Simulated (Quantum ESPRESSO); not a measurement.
# LiF (Fm-3m): phonons against volume, part 2 of 9

Aim: how the vibrations of LiF shift with volume, and the expansion that follows.

Experimental results on record:
- volume expansion coefficient 99.6 1e-6/K and heat capacity C_P per formula unit 42 J/mol/K near room temperature (given in “High-Throughput Prediction of Finite-Temperature Properties using the Quasi-Harmonic Approximation”, 2016, arXiv:1603.06924)
- volume expansion coefficient 106.5 1e-6/K near room temperature (given in “Descriptors for thermal expansion in solids”, 2017, arXiv:1701.03966)

Quantum ESPRESSO 7.5; DFT PBE+D3(BJ), scalar-relativistic, plane waves, GBRV ultrasoft pseudopotentials.

So far. Step 2 (A first coarse run): The start is under -1.5 GPa at this level and looks like an insulator or semiconductor on this mesh.

### Step 3. Finding the static equilibrium

The vibrations must be taken about the equilibrium of this functional, not about the starting cell, so the structure is relaxed.

Input file relax.in:

```
&CONTROL
  calculation   = 'vc-relax'
  prefix        = 'x'
  outdir        = './tmp'
  pseudo_dir    = './pseudo'
  tprnfor       = .true.
  tstress       = .true.
  forc_conv_thr = 2.0d-05
  etot_conv_thr = 1.0d-07
  nstep         = 40
/
&SYSTEM
  ibrav           = 0
  nat             = 2
  ntyp            = 2
  ecutwfc         = 45.0
  ecutrho         = 270.0
  occupations     = 'fixed'
  nbnd            = 7
  vdw_corr        = 'grimme-d3'
  dftd3_version   = 4
  dftd3_threebody = .false.
/
&ELECTRONS
  conv_thr         = 1.0d-11
  mixing_beta      = 0.7
  electron_maxstep = 100
/
&IONS
/
&CELL
  press_conv_thr = 0.1
/
ATOMIC_SPECIES
 Li      6.9400  Li.upf
 F      18.9984  F.upf
CELL_PARAMETERS angstrom
     0.000000000    2.014000000    2.014000000
     2.014000000    0.000000000    2.014000000
     2.014000000    2.014000000    0.000000000
ATOMIC_POSITIONS crystal
 Li     0.000000000   0.000000000   0.000000000
 F      0.500000000   0.500000000   0.500000000
K_POINTS automatic
 10 10 10 0 0 0
```

The run is started by

```bash
OMP_NUM_THREADS=1 mpirun -n 4 pw.x -nk 4 -in relax.in > relax.out
```

Output:

```text
[banner, memory and clock lines left out]
Program PWSCF v.7.5

     Message from routine setup:
     using ibrav=0 with symmetry is DISCOURAGED, use correct ibrav instead

     G-vector sticks info

     bravais-lattice index     =            0
     lattice parameter (alat)  =       5.3824  a.u.
     unit-cell volume          =     110.2567 (a.u.)^3
     number of atoms/cell      =            2
     number of atomic types    =            2
     number of electrons       =        10.00
     number of Kohn-Sham states=            7
     kinetic-energy cutoff     =      45.0000  Ry
     charge density cutoff     =     270.0000  Ry
     scf convergence threshold =      1.0E-11
     mixing beta               =       0.7000
     number of iterations used =            8  plain     mixing
     energy convergence thresh.=      1.0E-07
     force convergence thresh. =      2.0E-05
     press convergence thresh. =      1.0E-01
     Exchange-correlation=  SLA  PW   PBX  PBC
                           (   1   4   3   4   0   0   0)
     nstep                     =           40

     celldm(1)=   5.382367  celldm(2)=   0.000000  celldm(3)=   0.000000
     celldm(4)=   0.000000  celldm(5)=   0.000000  celldm(6)=   0.000000

     crystal axes: (cart. coord. in units of alat)
               a(1) = (   0.000000   0.707107   0.707107 )
               a(2) = (   0.707107   0.000000   0.707107 )
               a(3) = (   0.707107   0.707107   0.000000 )

     reciprocal axes: (cart. coord. in units 2 pi/alat)
               b(1) = ( -0.707107  0.707107  0.707107 )
               b(2) = (  0.707107 -0.707107  0.707107 )
               b(3) = (  0.707107  0.707107 -0.707107 )

     PseudoPot. # 1 for Li read from file:
     ./pseudo/Li.upf
     Pseudo is Ultrasoft, Zval =  3.0
     Using radial grid of  751 points,  5 beta functions with:
                l(1) =   0
                l(2) =   0
                l(3) =   0
                l(4) =   1
                l(5) =   1
     Q(r) pseudized with 10 coefficients,  rinner =    1.150   1.150   1.150

     PseudoPot. # 2 for F  read from file:
     ./pseudo/F.upf
     Pseudo is Ultrasoft, Zval =  7.0
     Using radial grid of  799 points,  4 beta functions with:
                l(1) =   0
                l(2) =   0
                l(3) =   1
                l(4) =   1
     Q(r) pseudized with  8 coefficients,  rinner =    0.950   0.950   0.950

     atomic species   valence    mass     pseudopotential
     Li                3.00     6.94000     Li( 1.00)
     F                 7.00    18.99840     F ( 1.00)

     48 Sym. Ops., with inversion, found

   Cartesian axes

     site n.     atom                  positions (alat units)
         1        Li     tau(   1) = (   0.0000000   0.0000000   0.0000000  )
         2        F      tau(   2) = (   0.7071068   0.7071068   0.7071068  )

     DFT-D3 Dispersion Correction (no 3-body):
       Reference C6 values for interpolation:

         atom   Coordination number   C6
         Li         0.000          2326.89
         Li         0.987           170.64
         F          0.000            19.38
         F          0.998            14.27

       Values used:

         atom   Coordination number  R0_AB[au]  C6      C8
         Li        16.794            3.303    170.64  12899.87
         F          5.939            2.173     14.27    244.15

         Molecular C6 ( Ry / a.u.^6 ) =       253.60

     number of k points=    47
                       cart. coord. in units 2pi/alat
        k(    1) = (   0.0000000   0.0000000   0.0000000), wk =   0.0020000
        k(    2) = (   0.0707107   0.0707107  -0.0707107), wk =   0.0160000
        k(    3) = (   0.1414214   0.1414214  -0.1414214), wk =   0.0160000
        k(    4) = (   0.2121320   0.2121320  -0.2121320), wk =   0.0160000
        k(    5) = (   0.2828427   0.2828427  -0.2828427), wk =   0.0160000
        k(    6) = (  -0.3535534  -0.3535534   0.3535534), wk =   0.0080000
        k(    7) = (   0.1414214  -0.0000000   0.0000000), wk =   0.0120000
        k(    8) = (   0.2121320   0.0707107  -0.0707107), wk =   0.0480000
        k(    9) = (   0.2828427   0.1414214  -0.1414214), wk =   0.0480000
        k(   10) = (   0.3535534   0.2121320  -0.2121320), wk =   0.0480000
        k(   11) = (  -0.2828427  -0.4242641   0.4242641), wk =   0.0480000
        k(   12) = (  -0.2121320  -0.3535534   0.3535534), wk =   0.0480000
        k(   13) = (  -0.1414214  -0.2828427   0.2828427), wk =   0.0480000
        k(   14) = (  -0.0707107  -0.2121320   0.2121320), wk =   0.0480000
        k(   15) = (   0.0000000  -0.1414214   0.1414214), wk =   0.0240000
        k(   16) = (   0.2828427  -0.0000000   0.0000000), wk =   0.0120000
[...]
Dense  grid:     8363 G-vectors     FFT dimensions: (  30,  30,  30)

     Smooth grid:     4573 G-vectors     FFT dimensions: (  24,  24,  24)

     Initial potential from superposition of free atoms

     starting charge       9.5493, renormalised to      10.0000
     Starting wfcs are    9 randomized atomic wfcs

     per-process dynamical memory:    17.9 Mb

     Self-consistent Calculation

     iteration #  1     ecut=    45.00 Ry     beta= 0.70
     Davidson diagonalization with overlap
     ethr =  1.00E-02,  avg # of iterations =  3.3

     Threshold (ethr) on eigenvalues was too large:
     Diagonalizing with lowered threshold

     Davidson diagonalization with overlap
     ethr =  2.82E-04,  avg # of iterations =  1.9

     total energy              =     -63.38611861 Ry
     estimated scf accuracy    <       0.03063867 Ry

     iteration #  2     ecut=    45.00 Ry     beta= 0.70
     Davidson diagonalization with overlap
     ethr =  3.06E-04,  avg # of iterations =  2.0

     total energy              =     -63.38862657 Ry
     estimated scf accuracy    <       0.00769034 Ry

     iteration #  3     ecut=    45.00 Ry     beta= 0.70
     Davidson diagonalization with overlap
     ethr =  7.69E-05,  avg # of iterations =  2.1

     total energy              =     -63.39085071 Ry
     estimated scf accuracy    <       0.00123812 Ry

     iteration #  4     ecut=    45.00 Ry     beta= 0.70
     Davidson diagonalization with overlap
     ethr =  1.24E-05,  avg # of iterations =  2.8

     total energy              =     -63.39106788 Ry
     estimated scf accuracy    <       0.00000689 Ry

     iteration #  5     ecut=    45.00 Ry     beta= 0.70
     Davidson diagonalization with overlap
     ethr =  6.89E-08,  avg # of iterations =  4.0

     total energy              =     -63.39107450 Ry
     estimated scf accuracy    <       0.00000313 Ry

[...]
atomic species   valence    mass     pseudopotential
     Li                3.00     6.94000     Li( 1.00)
     F                 7.00    18.99840     F ( 1.00)

     48 Sym. Ops., with inversion, found

   Cartesian axes

     site n.     atom                  positions (alat units)
         1        Li     tau(   1) = (   0.0000000   0.0000000  -0.0000000  )
         2        F      tau(   2) = (   0.7018555   0.7018555   0.7018555  )

     DFT-D3 Dispersion Correction (no 3-body):
       Reference C6 values for interpolation:

         atom   Coordination number   C6
         Li         0.000          2326.89
         Li         0.987           170.64
         F          0.000            19.38
         F          0.998            14.27

       Values used:

         atom   Coordination number  R0_AB[au]  C6      C8
         Li        17.019            3.303    170.64  12899.87
         F          5.972            2.173     14.27    244.15

         Molecular C6 ( Ry / a.u.^6 ) =       253.60

     number of k points=    47
                       cart. coord. in units 2pi/alat
[...]
k(   40) = (   0.0000000  -0.2849589   0.4274384), wk =   0.0480000
        k(   41) = (  -0.1424795  -0.5699179   0.7123973), wk =   0.0480000
        k(   42) = (  -0.0712397  -0.4986781   0.6411576), wk =   0.0960000
        k(   43) = (   0.0000000  -0.4274384   0.5699179), wk =   0.0480000
        k(   44) = (  -0.7123973   0.1424795   0.0000000), wk =   0.0240000
        k(   45) = (  -0.1424795  -0.4274384   0.7123973), wk =   0.0480000
        k(   46) = (  -0.0712397  -0.3561987   0.6411576), wk =   0.0480000
        k(   47) = (  -0.7123973   0.2849589   0.0000000), wk =   0.0240000

     Dense  grid:     7991 G-vectors     FFT dimensions: (  27,  27,  27)

     Smooth grid:     4477 G-vectors     FFT dimensions: (  24,  24,  24)

     Initial potential from superposition of free atoms

     starting charge       9.5493, renormalised to      10.0000
     Starting wfcs are    9 randomized atomic wfcs

     per-process dynamical memory:    19.5 Mb

     Self-consistent Calculation

[...]
c_bands:  1 eigenvalues not converged
[...]
total energy              =     -63.39100238 Ry
[...]
iteration #  4     ecut=    45.00 Ry     beta= 0.70
     Davidson diagonalization with overlap
     ethr =  1.21E-05,  avg # of iterations =  2.0

     total energy              =     -63.39119874 Ry
     estimated scf accuracy    <       0.00001112 Ry

     iteration #  5     ecut=    45.00 Ry     beta= 0.70
     Davidson diagonalization with overlap
     ethr =  1.11E-07,  avg # of iterations =  3.5

     total energy              =     -63.39120906 Ry
     estimated scf accuracy    <       0.00000616 Ry

     iteration #  6     ecut=    45.00 Ry     beta= 0.70
     Davidson diagonalization with overlap
     ethr =  6.16E-08,  avg # of iterations =  2.0

     total energy              =     -63.39121082 Ry
     estimated scf accuracy    <       0.00000048 Ry

     iteration #  7     ecut=    45.00 Ry     beta= 0.70
     Davidson diagonalization with overlap
     ethr =  4.77E-09,  avg # of iterations =  2.0

     total energy              =     -63.39121089 Ry
     estimated scf accuracy    <       0.00000001 Ry

     iteration #  8     ecut=    45.00 Ry     beta= 0.70
     Davidson diagonalization with overlap
     ethr =  1.10E-10,  avg # of iterations =  2.6

     total energy              =     -63.39121090 Ry
     estimated scf accuracy    <          1.6E-11 Ry

     iteration #  9     ecut=    45.00 Ry     beta= 0.70
     Davidson diagonalization with overlap
     ethr =  1.59E-13,  avg # of iterations =  5.1

     total energy              =     -63.39121090 Ry
     estimated scf accuracy    <          5.3E-11 Ry

     iteration # 10     ecut=    45.00 Ry     beta= 0.70
     Davidson diagonalization with overlap
     ethr =  1.59E-13,  avg # of iterations =  2.0

     total energy              =     -63.39121090 Ry
     estimated scf accuracy    <          9.2E-13 Ry

     iteration # 11     ecut=    45.00 Ry     beta= 0.70
     Davidson diagonalization with overlap
     ethr =  1.00E-13,  avg # of iterations =  1.0

     End of self-consistent calculation

          k = 0.0000 0.0000 0.0000 (   537 PWs)   bands (ev):

[...]
k = 0.0000-0.1425 0.1425 (   553 PWs)   bands (ev):

[...]
k = 0.3562 0.0712-0.0712 (   551 PWs)   bands (ev):

[...]
k = 0.4274 0.1425-0.1425 (   549 PWs)   bands (ev):

[...]
k = 0.0000-0.2850 0.2850 (   550 PWs)   bands (ev):

[...]
k = 0.4274 0.0000-0.0000 (   552 PWs)   bands (ev):

[...]
k = 0.4987 0.0712-0.0712 (   551 PWs)   bands (ev):

[...]
k = 0.5699 0.0000-0.0000 (   556 PWs)   bands (ev):

[...]
k = 0.0000-0.5699 0.5699 (   542 PWs)   bands (ev):

[...]
k = 0.2850 0.1425-0.0000 (   555 PWs)   bands (ev):

[...]
k = 0.3562 0.2137-0.0712 (   546 PWs)   bands (ev):

[...]
k =-0.2137-0.3562 0.4987 (   552 PWs)   bands (ev):

[...]
k = 0.4274 0.1425-0.0000 (   549 PWs)   bands (ev):

[...]
k =-0.2137-0.4987 0.6412 (   550 PWs)   bands (ev):

[...]
k =-0.1425-0.4274 0.5699 (   549 PWs)   bands (ev):

[...]
k =-0.0712-0.3562 0.4987 (   546 PWs)   bands (ev):

[...]
k = 0.0000-0.2850 0.4274 (   548 PWs)   bands (ev):

   -39.7108 -18.4849  -0.9564  -0.2941   0.6785  13.5887  17.0554

          k =-0.1425-0.5699 0.7124 (   551 PWs)   bands (ev):

   -39.7009 -18.3439  -1.6060  -0.1041   0.2005  15.1455  17.3584

          k =-0.0712-0.4987 0.6412 (   549 PWs)   bands (ev):

   -39.6957 -18.2980  -1.5843  -0.4563   0.2197  15.6810  16.6401

          k = 0.0000-0.4274 0.5699 (   546 PWs)   bands (ev):

   -39.6959 -18.3172  -1.2525  -0.8087   0.3480  15.4033  16.2400

          k =-0.7124 0.1425 0.0000 (   552 PWs)   bands (ev):

   -39.6944 -18.2639  -1.8786  -0.2095   0.0906  16.0843  17.1059

          k =-0.1425-0.4274 0.7124 (   549 PWs)   bands (ev):

   -39.6983 -18.3410  -1.2676  -0.6413   0.3453  15.1181  16.6121

          k =-0.0712-0.3562 0.6412 (   540 PWs)   bands (ev):

   -39.6952 -18.3081  -1.1512  -0.9365   0.2999  15.5774  16.4071

          k =-0.7124 0.2850 0.0000 (   534 PWs)   bands (ev):

   -39.6937 -18.2803  -1.4050  -0.7705   0.2098  16.1733  16.4738

     highest occupied, lowest unoccupied level (ev):     1.0485   10.3158

!    total energy              =     -63.39121090 Ry
     estimated scf accuracy    <          1.9E-14 Ry

     The total energy is the sum of the following terms:
     one-electron contribution =     -26.47650641 Ry
     hartree contribution      =      17.31283971 Ry
     xc contribution           =     -12.94606086 Ry
     ewald contribution        =     -41.25465026 Ry
     DFT-D3 Dispersion         =      -0.02683308 Ry

     convergence has been achieved in  11 iterations

     Forces acting on atoms (cartesian axes, Ry/au):

     atom    1 type  1   force =     0.00000000    0.00000000   -0.00000000
     atom    2 type  2   force =     0.00000000    0.00000000    0.00000000

     Total force =     0.000000     Total SCF correction =     0.000000

     Computing stress (Cartesian axis) and pressure

          total   stress  (Ry/bohr**3)                   (kbar)     P=       -0.04
  -0.00000028  -0.00000000   0.00000000           -0.04       -0.00        0.00
   0.00000000  -0.00000028   0.00000000            0.00       -0.04        0.00
   0.00000000   0.00000000  -0.00000028            0.00        0.00       -0.04

     XML data file, charge density, pseudopotentials, collected wavefunctions
```

Run time: 4.6 s. Hardware: 4 MPI ranks of Arm Neoverse V2, shared host; 18 s of CPU time.

Step by step:

```
step  energy less that of the first step (eV)  largest force (eV/Å)  volume (Å³)
   1                                   0.0000                0.0000        16.34
   2                                  -0.0011                0.0000        16.21
   3                                  -0.0018                0.0000        16.01
   4                                  -0.0018                0.0000        15.98
   5                                  -0.0018                0.0000        15.98
   6                                  -0.0018                0.0000        15.98
```

```csv
"conventional cell, symmetrised",before,after,change
a (Å),4.028,3.998,-0.7 %
b (Å),4.028,3.998,-0.7 %
c (Å),4.028,3.998,-0.7 %
volume (Å³/atom),8.17,7.99,-2.2 %
```

The relaxed structure:

```xyz
2
Lattice="0.0000 1.9990 1.9990 1.9990 0.0000 1.9990 1.9990 1.9990 0.0000" Properties=species:S:1:pos:R:3 pbc="T T T"
Li    0.0000    0.0000    0.0000
F     1.9990    1.9990    1.9990
```

This step gave:

```
volume per atom   : 7.989 Å³
pressure          : -0.004 GPa
gap on the k-mesh : 9.267 eV
```

After the last step pw.x solved the final cell once more on a basis chosen for it, which moves the energy without moving the atoms.

(Continued in part 3 of 9.)

[Logs are printed without paths, hosts, clocks, repeated set-up lines and the standing remarks that a program may print on its own settings, such as how far it seeks lower states.]

[Hosts, paths, dates, database ids (printed as entryN), source tags and the programs' standing remarks are cut or masked in the printed files.]

[A step with changed settings may run another functional than the one named; its input shows which.]

[Pressures of single members of a volume series are the stress at the run's cutoff; with an incomplete basis they can lie off −dE/dV of the same runs, and they are not shown converged.]
